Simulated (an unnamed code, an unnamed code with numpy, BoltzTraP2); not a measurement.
# NaLaS2: Seebeck coefficient, 300 K against p-type doping, fitted and tested on a withheld row

System: NaLaS2, 1 Na, 1 La and 2 S in the cell, space group P4/mmm. Cell as run: a = 4.105, b = 4.105, c = 5.564 Å, angles 90.0, 90.0, 90.0°, 4 atoms. From the study “Band extrema and thermoelectric coefficients of NaLaS2”.

Method: DFT LDA, scalar-relativistic, plane waves, PAW (unnamed code). Settings shared by all rows: cutoff 420 eV. At 300 K and 1e18 cm⁻³ the holes give a Lorenz number of 2.32e-8 V²/K², against 1.86e-8 for one parabolic band: non-parabolic or further bands raise it, and so does an edge that the interpolation resolves poorly, so the value is rough. Semilocal functionals usually give gaps that are too small, and light masses that are too light along with them. Spin–orbit coupling is left out, which can shift and split bands of the heavier elements.

Boltzmann transport in rigid bands with a constant relaxation time, without phonon drag. Mean of the diagonal.

The table, with one value held back:

| p-type doping (cm⁻³) | Seebeck coefficient, 300 K (μV/K) |
| --- | --- |
| 1.000e17 | 907.2 |
| 1.000e18 | 711.0 |
| 3.000e18 | ? |
| 1.000e19 | 513.3 |
| 3.000e19 | 420.2 |
| 1.000e20 | 320.9 |
| 3.000e20 | 235.7 |
| 1.000e21 | 150.4 |

What Seebeck coefficient, 300 K should the row at p-type doping = 3.000e18 cm⁻³ hold? Fit a suitable law to the other rows.

**Law.** For a non-degenerate semiconductor the Seebeck coefficient moves by (k/e) ln 10 = 198 μV/K for each decade of carriers, a straight line in log10 n. Only rows with |S| over 200 μV/K (a picked bound, near the onset of degeneracy) and past any maximum of |S| are used. In symbols, S = c0 + c1 log10 n, with Seebeck coefficient, 300 K in μV/K.

**Fit.** Least squares on 6 rows: the means are 18.9923 for log10 n and 518.05 for the value; the sums about the means are Sxx = 8.40871 and Sxy = -1632.11. So c1 = Sxy/Sxx = -194.097 and c0 = 518.05 − c1 × 18.9923 = 4204.41.

| p-type doping (cm⁻³) | log10 n | computed | fit | computed − fit |
| --- | --- | --- | --- | --- |
| 1.000e17 | 17 | 907.2 | 904.76 | 2.44 |
| 1.000e18 | 18 | 711.0 | 710.66 | 0.34 |
| 1.000e19 | 19 | 513.3 | 516.57 | -3.27 |
| 3.000e19 | 19.477 | 420.2 | 423.98 | -3.78 |
| 1.000e20 | 20 | 320.9 | 322.47 | -1.57 |
| 3.000e20 | 20.477 | 235.7 | 229.89 | 5.81 |

The slope is -194 μV/K a decade, 98 % of the non-degenerate 198.

**Prediction.** At p-type doping = 3.000e18 cm⁻³, log10 n = 18.477, so the law predicts 618.08 μV/K. The computed value is 616.5 μV/K, 1.58 below the prediction (0.3 % of it). The row lies between fitted rows, so this is an interpolation. The miss is smaller than the rms residual of the fit, 3.35.

Wall times in the study that this comes from, which may hold more runs than are used here (unnamed code, LDA, NaLaS2, 4 atoms, cutoff 420 eV), all on 2 threads of Arm Neoverse V2, shared host:

| run | k-mesh | dense mesh | runs | wall time |
| --- | --- | --- | --- | --- |
| SCF | 4×4×4 | – | 1 | 1 s |
| cell relaxation | 6×6×6 | – | 1 | 10 s |
| cell relaxation | 10×10×6 | – | 3 | 13 to 22 s each |
| SCF, dense-mesh levels and bands, from a saved state | 10×10×6 | 14×14×10 | 1 | 10 s |
| SCF and states at listed k-points, from a saved state | 10×10×6 | – | 1 | 7.5 s |

[Hosts, paths, dates, database ids (printed as entryN), source tags and the programs' standing remarks are cut or masked in the printed files.]
